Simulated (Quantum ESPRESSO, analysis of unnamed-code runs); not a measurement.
**How ZnO (P6_3mc) screens a charge (Quantum ESPRESSO)**

It takes space group P6_3mc (No. 186, hexagonal). The conventional cell has a = 3.236 Å, b = 3.236 Å, c = 5.222 Å, α = 90.00°, β = 90.00°, γ = 120.00°. Nearest to Zn lie 4 O at 1.97 to 1.98 Å. O has 4 Zn at 1.97 to 1.98 Å nearest. Farther neighbours and most contacts between anions are not listed.

```
CELL_PARAMETERS angstrom
3.23622 0.00000 0.00000
-1.61811 2.80265 0.00000
0.00000 0.00000 5.22153
ATOMIC_POSITIONS crystal
Zn 0.66667 0.33333 0.50060
Zn 0.33333 0.66667 0.00060
O 0.66667 0.33333 0.87971
O 0.33333 0.66667 0.37971
```

- method: Quantum ESPRESSO plane-wave DFT, PBEsol, GBRV 1.5 PBEsol potentials; DFPT dielectric tensors, Born charges and zone-centre modes of the host (and 1 further level or step)
- program: Quantum ESPRESSO 7.5
- settings of one run: pp set GBRV 1.5 PBEsol, k points 8x8x6 Gamma-centred, cutoff 544.228 eV, 30 bands, potential files Zn: zn_pbesol_v1.uspp.F.UPF, O: o_pbesol_v1.2.uspp.F.UPF, valence Zn: 20.0, O: 6.0 e, potential kinds Zn: us, O: us, cell from relaxed with Quantum ESPRESSO at this level in an earlier run
- cost: 2 runs, 8.3 min in all on 4 MPI ranks of Arm Neoverse V1, shared host (the runs of this entry)
- electronic dielectric constant, mean: 6.01
- static dielectric constant, mean: 11.18
- lowest optical mode: 86 cm⁻¹
- highest optical mode without the long-range field: 531 cm⁻¹

The electrons alone screen by 6.01 on average and the ions raise this to 11.18, so the ions give 46 % of the static constant. All optical modes are real, so the cell is stable against zone-centre distortions; other wavevectors weren't tested.

[Logs are printed without paths, hosts, clocks, repeated set-up lines and the standing remarks that a program may print on its own settings, such as how far it seeks lower states.]

[Hosts, paths, dates, database ids (printed as entryN), source tags and the programs' standing remarks are cut or masked in the printed files.]
